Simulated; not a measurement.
# Cost against accuracy in the optics of Ca3GeS (model structure)

How far do the settings move the optical read-outs of Ca3GeS (model structure)? The cell was made here by substitution or stacking, whether or not such a phase is known. It was built so: All O replaced by S and Sn replaced by Ge in the Pm-3m structure of Ca3SnO.

Program: an electronic-structure code. Level of theory: DFT, PBE, plane-wave PAW, default files, scalar-relativistic, independent-particle optical response without local fields. Results are calculated unless marked as measured.

## 1. The starting structure

It takes space group Pm-3m (No. 221, cubic). Conventional cell: a = 4.953 Å, b = 4.953 Å, c = 4.953 Å, α = 90.00°, β = 90.00°, γ = 90.00°. Nearest to Ge lie 12 Ca at 3.50 Å. Nearest to Ca lie 2 S at 2.48 Å. Nearest to S lie 6 Ca at 2.48 Å. All O replaced by S and Sn replaced by Ge in the Pm-3m structure of Ca3SnO. Farther neighbours and most contacts between anions are not listed.

## 2. Relaxation

The structure was built or cut out here, so it is relaxed before any spectrum is computed.

This step: DFT, PBE, plane-wave PAW, default files, scalar-relativistic, relaxation.

File input.yaml:

```yaml
crystal:
  lattice:
    - [4.95270668, 0.0, 0.0]
    - [0.0, 4.95270668, 0.0]
    - [0.0, 0.0, 4.95270668]
  atoms:
    - { symbol: Ge, position: [0.0, 0.0, 0.0] }
    - { symbol: Ca, position: [0.5, 0.5, 0.0] }
    - { symbol: Ca, position: [0.5, 0.0, 0.5] }
    - { symbol: Ca, position: [0.0, 0.5, 0.5] }
    - { symbol: S, position: [0.5, 0.5, 0.5] }
kpoints:
  mp_grid: { grid: [5, 5, 5] }
scf:
  occupations: { method: fermi_dirac, width: 0.05 }
hamiltonian:
  xc: pbe
  pseudopotentials: { kind: paw }
output:
  forces: true
  stress: true
relax:
  f_tol: 0.02
  max_steps: 50
  cell: {}
```

Run with:

```console
$ dft run input.yaml --threads 4 --pin off --max-ram 8192MiB --backend cpu --events-out ev --progress --plain --runs-dir out
```

Numbers of over 12 decimals in the logs are rounded to 6 here.

Output:

```text
Engine: dft, x86_64-unknown-linux-gnu
Pseudopotentials: kind: paw
Pseudopotential: Ge, paw, valence charge 14, recommended cutoff 420 eV (normal), Ge.paw
Pseudopotential: Ca, paw, valence charge 10, recommended cutoff 420 eV (normal), Ca.paw
Pseudopotential: S, paw, valence charge 6, recommended cutoff 420 eV (normal), S.paw
Functional definition: PBE
  parameter kappa = 0.804
[...]
F+E_penalty+E_count = -10652.34776962 eV   max|allowed force component| = 1.433e-29 eV/Å   (the final SCF, on the basis selected at the relaxed cell)
  cell:  # Å, volume = 145.2021 Å³
    - [5.256028, 0, 0]
    - [0, 5.256028, 0]
    - [0, 0, 5.256028]
  atoms:
    - { symbol: Ge, position: [0, 0, 0] }
    - { symbol: Ca, position: [0.5, 0.5, 0] }
    - { symbol: Ca, position: [0.5, 0, 0.5] }
    - { symbol: Ca, position: [0, 0.5, 0.5] }
    - { symbol: S, position: [0.5, 0.5, 0.5] }
[key lines of the parts left out:]
SCF converged after 5 iterations
Free energy (F): -10652.347770 eV
Fermi energy:    7.045303 eV
P = ⅓ Tr σ = 0.0020 GPa (0.020 kbar)
```

The job ended after 6.8 s (4 threads of Intel Xeon Platinum 8488C (Sapphire Rapids), shared host; peak memory 0.54 GiB).

Step by step:

```tsv
step	energy less that of the first step (eV)	largest force component (eV/Å)	pressure (GPa)	volume (Å³)
1	0.0000	0.0000	10.02	121.49
2	-0.6085	0.0000	1.45	140.10
3	-0.6286	0.0000	0.34	143.81
4	-0.6299	0.0000	0.02	144.98
5*	-0.6327	0.0000	0.06	144.98
6	-0.6327	0.0000	0.00	145.20
7*	-0.6328	0.0000	0.00	145.20
```

Relaxation steps marked * repeat the geometry before them on a plane-wave basis chosen anew for their cell, so energy and pressure can jump there.

Forces are held to the 48 operations that the run works with; a distortion that breaks them can't arise in this run.

```tsv
conventional cell, symmetrised	before	after	change
a (Å)	4.953	5.256	+6.1 %
b (Å)	4.953	5.256	+6.1 %
c (Å)	4.953	5.256	+6.1 %
volume (Å³/atom)	24.30	29.04	+19.5 %
```

Final coordinates:

```xyz
5
Lattice="5.2560 0.0000 0.0000 0.0000 5.2560 0.0000 0.0000 0.0000 5.2560" Properties=species:S:1:pos:R:3 pbc="T T T"
Ge    0.0000    0.0000    0.0000
Ca    2.6280    2.6280    0.0000
Ca    2.6280    0.0000    2.6280
Ca    0.0000    2.6280    2.6280
S     2.6280    2.6280    2.6280
```

The relaxation ends with a pressure of 0.00 GPa.

## 3. Spectrum

With the density converged, the vertical transitions are summed over the zone.

This step: DFT, PBE, plane-wave PAW, default files, scalar-relativistic, independent-particle optical response without local fields.

File input.yaml:

```yaml
crystal:
  lattice:
    - [5.2560276687, 0.0, 0.0]
    - [0.0, 5.2560276687, 0.0]
    - [0.0, 0.0, 5.2560276687]
  atoms:
    - { symbol: Ge, position: [0.0, 0.0, 0.0] }
    - { symbol: Ca, position: [0.5, 0.5, 0.0] }
    - { symbol: Ca, position: [0.5, 0.0, 0.5] }
    - { symbol: Ca, position: [0.0, 0.5, 0.5] }
    - { symbol: S, position: [0.5, 0.5, 0.5] }
kpoints:
  mp_grid: { grid: [6, 6, 6] }
scf:
  occupations: { method: fermi_dirac, width: 0.05 }
hamiltonian:
  xc: pbe
  pseudopotentials: { kind: paw }
output:
  optics:
    e_range: [0, 22]
    de: 0.05
    sigma: 0.15
    drude_damping: 0.1
    nscf_kmesh: { grid: [8, 8, 8] }
    bands: { spectra_wanted_up_to: 22 }
```

Output:

```text
[...]
Crystal: 5 atoms, lattice volume = 145.202 Å³
Basis set: ecut = 420 eV, 2897 PW (Γ)
Bands: 30, of which v1, the nominal top of the filled ones, is band 25 counted from 1 (24 counted from 0)
[...]
k-points: 20 of 216
[...]
SCF 1 converged in 11 iterations: F = -10652.355403 eV  dr2 = 1.61e-12
[...]
SCF converged after 11 iterations
Free energy (F): -10652.355403 eV
[...]
Fermi energy:    7.038962 eV
[...]
(head of the table of spectra)
# intraband_term = drude
# n_periodic_directions = 3
# eps1_interband_at_0(xx yy zz xy xz yz) = 39.878515 39.878515 39.878515 0.000000 -0.000000 0.000000
# eps1_interband_at_0_completed(xx yy zz) = 39.895934 39.895934 39.895934
# k_sum = mesh_cells
# eps2_relative_error = 0.0002
# drude_weight_relative_error = 0.0108
# eps1_interband_at_0_relative_error = 0.0051
# f_sum_interband_n_eff(xx yy zz) = 31.453088 31.453088 31.453088
# f_sum_interband_n_eff_momentum_only(xx yy zz) = 30.063696 30.063696 30.063696
# fermi_ev = 6.964790
# fermi_mp_grid = 8 8 8
# fermi_mp_shift = 0 0 0
# occupation_method = fermi_dirac
# smearing_width_ev = 5e-2
# drude_damping_ev = 1e-1
# drude_plasma_energy_squared_ev2(xx yy zz xy xz yz) = 0.105240 0.105240 0.105240 0.000000 0.000000 0.000000
# drude_plasma_energy_ev(xx yy zz) = 0.324408 0.324408 0.324408
# f_sum_intraband_n_eff(xx yy zz) = 0.011083 0.011083 0.011083
# f_sum_n_eff(xx yy zz) = 31.464170 31.464170 31.464170 of n_electrons = 50.000000
```

Run time: 66 s. Hardware: 4 threads; peak memory 2 GiB.

Read-outs, printed or worked out from the files:

- main peak of the optical conductivity above 1 eV, first axis: 1.942 eV
- centre of weight of the strongest loss peak in the window: 12.19 eV
- Drude plasma energy, first axis: 0.3244 eV
- bands summed: 101
- spectra valid up to: 26.57 eV
- program's estimate of the k-sum error in Im epsilon: 0.02 %
- electrons in the f-sum: 31.46

The Im ε, any direction has structure finer than the step of the table below, so its rows give means over 0.5 eV, whole bins alone (the curve runs from 0.3 to 22 eV). Peaks (eV: height): 1.90: 21.5.

Im ε, any direction against photon energy; means over each step:

photon energy (eV), Im ε, any direction and a bar:
```
      1.0       16.7 ##########################
      1.5       17.7 ############################
      2.0       18.9 ##############################
      2.5       14.0 ######################
      3.0        9.1 ##############
      3.5        4.7 #######
      4.0        2.9 #####
      4.5        2.8 ####
      5.0        4.2 #######
      5.5        2.6 ####
      6.0        2.4 ####
      6.5        2.2 ###
      7.0        2.9 #####
      7.5        2.6 ####
      8.0        2.7 ####
      8.5        1.9 ###
      9.0        1.9 ###
      9.5        1.1 ##
     10.0        1.1 ##
     10.5        0.9 #
     11.0        0.9 #
     11.5        0.6 #
     12.0        0.4 #
     12.5        0.3 
     13.0        0.3 
     13.5        0.4 #
     14.0        0.5 #
     14.5        0.4 #
     15.0        0.5 #
     15.5        0.3 
     16.0        0.3 
     16.5        0.3 
     17.0        0.2 
     17.5        0.1 
     18.0        0.1 
     18.5        0.1 
     19.0        0.1 
     19.5        0.0 
     20.0        0.0 
     20.5        0.0 
     21.0        0.0 
     21.5        0.0
```

## 4. Sum at the mesh points, 8×8×8

Without k·p interpolation the sum runs over the mesh points alone, as most programs do it; it is cheaper and noisier.

Changes to input.yaml since step 3:

```diff
@@ -25,2 +25,3 @@
     nscf_kmesh: { grid: [8, 8, 8] }
+    kdotp_interpolation: "off"
     bands: { spectra_wanted_up_to: 22 }
```

Output:

```text
[...]
Crystal: 5 atoms, lattice volume = 145.202 Å³
Basis set: ecut = 420 eV, 2897 PW (Γ)
Bands: 30, of which v1, the nominal top of the filled ones, is band 25 counted from 1 (24 counted from 0)
[...]
k-points: 20 of 216
[...]
SCF 1 converged in 11 iterations: F = -10652.355403 eV  dr2 = 1.61e-12
[...]
SCF converged after 11 iterations
Free energy (F): -10652.355403 eV
[...]
Fermi energy:    7.038962 eV
[...]
(head of the table of spectra)
# intraband_term = drude
# n_periodic_directions = 3
[...]
# eps1_interband_at_0_completed(xx yy zz) = 219.170840 219.170840 219.170840
# k_sum = mesh_points (output.optics.kdotp_interpolation: off)
# f_sum_interband_n_eff(xx yy zz) = 31.677677 31.677677 31.677677
# f_sum_interband_n_eff_momentum_only(xx yy zz) = 30.299216 30.299216 30.299216
# fermi_ev = 7.023062
# fermi_mp_grid = 8 8 8
# fermi_mp_shift = 0 0 0
# occupation_method = fermi_dirac
# smearing_width_ev = 5e-2
# intraband_participation_number = 23.256301 of 512 mesh points
# intraband_mesh_spread = 2.249256
# drude_damping_ev = 1e-1
[...]
# drude_plasma_energy_ev(xx yy zz) = 0.183438 0.183438 0.183438
# intraband_mesh_error_estimate(xx yy zz lowest highest) = -0.704672 -0.704672 -0.704672 -0.704672 -0.704672
# f_sum_intraband_n_eff(xx yy zz) = 0.003544 0.003544 0.003544
# f_sum_n_eff(xx yy zz) = 31.681255 31.681255 31.681255 of n_electrons = 50.000000
```

Run time: 12 s. Hardware: 4 threads; peak memory 0.84 GiB.

Read-outs, printed or worked out from the files:

```
centre of weight of the strongest loss peak in the window : 12.42 eV
Drude plasma energy, first axis                           : 0.1834 eV
spectra valid up to                                       : 26.69 eV
electrons in the f-sum                                    : 31.68
```

The sum runs over mesh points 0.15 Å⁻¹ apart with no interpolation, so peaks are partly noise of the mesh, and the Drude plasma energy, a sum over the Fermi surface, isn't converged.

The Im ε has structure finer than the step of the table below, so its rows give means over 0.5 eV, whole bins alone (the curve runs from 0.3 to 22 eV). Peaks (eV: height): base run 1.90: 21.5; sum at the mesh points, 8×8×8 0.55: 23.8, 1.15: 19.5, 1.95: 22.6, 2.55: 17.3.

The runs together. Table of Im ε by photon energy; means over each step:

```tsv
photon energy (eV)	base run	sum at the mesh points, 8×8×8
1.0	16.7	16.2
1.5	17.7	17.5
2.0	18.9	19.0
2.5	14.0	14.1
3.0	9.08	9.01
3.5	4.70	4.53
4.0	2.94	3.07
4.5	2.78	2.69
5.0	4.17	4.24
5.5	2.55	2.48
6.0	2.41	2.44
6.5	2.16	2.16
7.0	2.94	2.88
7.5	2.61	2.73
8.0	2.66	2.47
8.5	1.94	2.21
9.0	1.90	1.75
9.5	1.07	1.04
10.0	1.14	1.22
10.5	0.948	1.04
11.0	0.912	0.752
11.5	0.626	0.620
12.0	0.428	0.566
12.5	0.320	0.220
13.0	0.267	0.278
13.5	0.410	0.414
14.0	0.451	0.449
14.5	0.427	0.438
15.0	0.530	0.525
15.5	0.340	0.341
16.0	0.343	0.357
16.5	0.262	0.245
17.0	0.152	0.161
17.5	0.121	0.117
18.0	0.0980	0.0966
18.5	0.0778	0.0829
19.0	0.0572	0.0546
19.5	0.0467	0.0448
20.0	0.0467	0.0480
20.5	0.0413	0.0411
21.0	0.0382	0.0403
21.5	0.0364	0.0353
```

The Drude plasma energy along the first axis goes from 0.324 to 0.183 eV and the centre of weight of the strongest loss peak goes from 12.2 to 12.4 eV, in 19 % of the base run's time.

## 5. Norm-conserving files

Against step 3, at the same geometry, the potentials and the cutoff change.

Another family of potentials for the same physics.

This step: DFT, PBE, plane waves, norm-conserving files, scalar-relativistic, independent-particle optical response without local fields.

Changes to input.yaml since step 4:

```diff
@@ -17,3 +17,3 @@
   xc: pbe
-  pseudopotentials: { kind: paw }
+  pseudopotentials: { kind: nc }
 output:
@@ -25,3 +25,2 @@
     nscf_kmesh: { grid: [8, 8, 8] }
-    kdotp_interpolation: "off"
     bands: { spectra_wanted_up_to: 22 }
```

The cutoff isn't typed and follows the default for these files.

Output:

```text
[...]
Crystal: 5 atoms, lattice volume = 145.202 Å³
Basis set: ecut = 1061.244064 eV, 11363 PW (Γ)
Bands: 30, of which v1, the nominal top of the filled ones, is band 25 counted from 1 (24 counted from 0)
[...]
k-points: 20 of 216
[...]
SCF 1 converged in 8 iterations: F = -5894.964913 eV  dr2 = 5.69e-8
[...]
SCF converged after 8 iterations
Free energy (F): -5894.964913 eV
[...]
Fermi energy:    7.251464 eV
[...]
(head of the table of spectra)
# intraband_term = drude
# n_periodic_directions = 3
[...]
# eps1_interband_at_0_completed(xx yy zz) = 39.989937 39.989937 39.989937
# k_sum = mesh_cells
# eps2_relative_error = 0.0002
# drude_weight_relative_error = 0.0116
# eps1_interband_at_0_relative_error = 0.0055
# f_sum_interband_n_eff(xx yy zz) = 32.874608 32.874608 32.874608
# f_sum_interband_n_eff_momentum_only(xx yy zz) = 45.978558 45.978558 45.978558
# fermi_ev = 7.177488
# fermi_mp_grid = 8 8 8
# fermi_mp_shift = 0 0 0
# occupation_method = fermi_dirac
# smearing_width_ev = 5e-2
# drude_damping_ev = 1e-1
[...]
# drude_plasma_energy_ev(xx yy zz) = 0.324752 0.324752 0.324752
# f_sum_intraband_n_eff(xx yy zz) = 0.011106 0.011106 0.011106
# f_sum_n_eff(xx yy zz) = 32.885714 32.885714 32.885714 of n_electrons = 50.000000
```

Wall time 1.8 min (4 threads); peak memory 3 GiB.

This step gave:

* main peak of the optical conductivity above 1 eV, first axis: 1.940 eV
* centre of weight of the strongest loss peak in the window: 12.15 eV
* Drude plasma energy, first axis: 0.3248 eV
* spectra valid up to: 26.56 eV
* electrons in the f-sum: 32.89

The Im ε has structure finer than the step of the table below, so its rows give means over 0.5 eV, whole bins alone (the curve runs from 0.3 to 22 eV). Peaks (eV: height): base run 1.90: 21.5; norm-conserving files 1.90: 21.4.

The runs together. Im ε against photon energy; means over each step:

```tsv
photon energy (eV)	base run	norm-conserving files
1.0	16.7	16.7
1.5	17.7	17.7
2.0	18.9	18.9
2.5	14.0	14.0
3.0	9.08	9.04
3.5	4.70	4.70
4.0	2.94	2.92
4.5	2.78	2.79
5.0	4.17	4.16
5.5	2.55	2.54
6.0	2.41	2.40
6.5	2.16	2.16
7.0	2.94	2.94
7.5	2.61	2.61
8.0	2.66	2.66
8.5	1.94	1.95
9.0	1.90	1.91
9.5	1.07	1.07
10.0	1.14	1.14
10.5	0.948	0.949
11.0	0.912	0.918
11.5	0.626	0.629
12.0	0.428	0.430
12.5	0.320	0.321
13.0	0.267	0.269
13.5	0.410	0.415
14.0	0.451	0.458
14.5	0.427	0.437
15.0	0.530	0.540
15.5	0.340	0.346
16.0	0.343	0.350
16.5	0.262	0.269
17.0	0.152	0.156
17.5	0.121	0.124
18.0	0.0980	0.0998
18.5	0.0778	0.0791
19.0	0.0572	0.0575
19.5	0.0467	0.0463
20.0	0.0467	0.0467
20.5	0.0413	0.0411
21.0	0.0382	0.0376
21.5	0.0364	0.0358
```

The conductivity's main peak above 1 eV stays at 1.94 eV, the Drude plasma energy along the first axis hardly moves (0.3244 to 0.3248 eV) and the centre of weight of the strongest loss peak stays at 12.2 eV, at 1.7 times the base run's time.

## 6. All-electron LAPW

An all-electron basis checks the pseudopotential approximation; it sums at mesh points, without interpolation.

This step: DFT, PBE, all-electron LAPW, scalar-relativistic, independent-particle optical response without local fields.

Changes to input.yaml since step 5:

```diff
@@ -17,3 +17,3 @@
   xc: pbe
-  pseudopotentials: { kind: nc }
+  pseudopotentials: { kind: all_electron, lapw: {} }
 output:
```

Output:

```text
[...]
Crystal: 5 atoms, lattice volume = 145.202 Å³
Basis set: ecut = 228.232724 eV, 1141 PW (Γ), exchange–correlation at level 2
Bands: 51, of which v1, the nominal top of the filled ones, is band 42 counted from 1 (41 counted from 0)
[...]
k-points: 20 of 216
[...]
SCF 1 converged in 15 iterations: F = -123527.122641 eV  dr2 = 1.04e-12
[...]
SCF converged after 15 iterations
Free energy (F): -123527.122641 eV
[...]
Fermi energy:    7.625195 eV
[...]
(head of the table of spectra)
# intraband_term = drude
# n_periodic_directions = 3
[...]
# f_sum_interband_n_eff(xx yy zz) = 37.587858 37.587858 37.587858
# fermi_ev = 7.609299
# fermi_mp_grid = 8 8 8
# fermi_mp_shift = 0 0 0
# occupation_method = fermi_dirac
# smearing_width_ev = 5e-2
# intraband_participation_number = 23.263814 of 512 mesh points
# intraband_mesh_spread = 2.248861
# drude_damping_ev = 1e-1
[...]
# drude_plasma_energy_ev(xx yy zz) = 0.183343 0.183343 0.183343
[...]
# f_sum_intraband_n_eff(xx yy zz) = 0.003540 0.003540 0.003540
# f_sum_n_eff(xx yy zz) = 37.591432 37.591432 37.591432 of n_electrons = 84.000000
# n_bands = 137
# n_bands_set_by = photon_energy
# valid_up_to_ev = 32.800378
```

Wall time 43 s (4 threads); peak memory 1.1 GiB.

This step gave:

```
centre of weight of the strongest loss peak in the window : 12.43 eV
Drude plasma energy, first axis                           : 0.1833 eV
bands summed                                              : 137
spectra valid up to                                       : 32.80 eV
electrons in the f-sum                                    : 37.59
```

The sum runs over mesh points 0.15 Å⁻¹ apart with no interpolation, so peaks are partly noise of the mesh, and the Drude plasma energy, a sum over the Fermi surface, isn't converged.

The Im ε has structure finer than the step of the table below, so its rows give means over 1 eV, whole bins alone (the curve runs from 0.3 to 22 eV). Peaks (eV: height): base run 1.9: 21.5; all-electron LAPW 0.6: 23.8, 1.1: 19.5, 1.9: 22.6, 2.5: 17.3.

The runs together. Im ε against photon energy; means over each step:

```tsv
photon energy (eV)	base run	all-electron LAPW
1	16.9	17.4
2	17.4	17.3
3	9.42	9.47
4	3.17	3.16
5	3.59	3.58
6	2.26	2.28
7	2.69	2.68
8	2.50	2.49
9	1.74	1.70
10	1.04	1.08
11	0.860	0.831
12	0.441	0.501
13	0.310	0.297
14	0.429	0.425
15	0.468	0.472
16	0.323	0.325
17	0.166	0.170
18	0.0965	0.0942
19	0.0600	0.0580
20	0.0457	0.0456
21	0.0383	0.0414
```

The Drude plasma energy along the first axis goes from 0.324 to 0.183 eV and the centre of weight of the strongest loss peak goes from 12.2 to 12.4 eV, in 65 % of the base run's time. Part of this change is the error of a sum at mesh points without interpolation, not the method.

## 7. Runs side by side

Times are for 4 threads of Intel Xeon Platinum 8488C (Sapphire Rapids), shared host. Results by setting:

```tsv
no.	run	Drude plasma energy, first axis (eV)	centre of weight of the strongest loss peak in the window (eV)	time	memory (GiB)
1	spectrum	0.3244	12.19	66 s	2.0
2	sum at the mesh points, 8×8×8 (k not converged)	0.1834	12.42	12 s	0.84
3	norm-conserving files	0.3248	12.15	1.8 min	3.0
4	all-electron LAPW (k not converged)	0.1833	12.43	43 s	1.1
```

## 8. Outcome

* main peak of the optical conductivity above 1 eV, first axis: 1.94 eV
* Drude plasma energy, first axis: 0.324 eV
* centre of weight of the strongest loss peak in the window, first axis: 12.2 eV

**Reading.** The Drude plasma energy along the first axis moves most in “all-electron LAPW” (-43 %, partly through the sum over k) and “sum at the mesh points, 8×8×8” (-43 %). It changes by under 1 % in “norm-conserving files”. Along x the bare Drude plasma energy is 0.3 eV; Re ε first rises through zero at 2.43 eV, higher, since interband strength adds to the carriers'. Im ε is 13 there, so the loss peak at that energy is weak. Across the runs of step 7 the Drude plasma energy, first axis runs from 0.183 eV (all-electron LAPW (k not converged)) to 0.325 eV (norm-conserving files), while the wall time spans a factor of 9.0. In the base run ε includes the program's bounded estimate of what the bands above those summed add. The carriers' damping of 0.1 eV is typed, not computed; at 0.8 eV the carriers give 0 % of Im ε along the first axis; the rest comes from the sum over bands, which at low energy also holds close bands and the noise of the mesh. The cell grew by 20 % in the relaxation, which can come from the guessed start or, where layers or molecules are weakly bound, from the missing dispersion term; a larger cell lowers ε. The gap is so small that the smearing puts carriers across it; at a true gap they would be absent, and excitons are missing too. The Fermi-Dirac width of 0.05 eV acts as an electron temperature of 580 K in the carriers' term.

[Logs are printed without paths, hosts, clocks, repeated set-up lines and the standing remarks that a program may print on its own settings, such as how far it seeks lower states.]

[Hosts, paths, dates, database ids (printed as entryN), source tags and the programs' standing remarks are cut or masked in the printed files.]
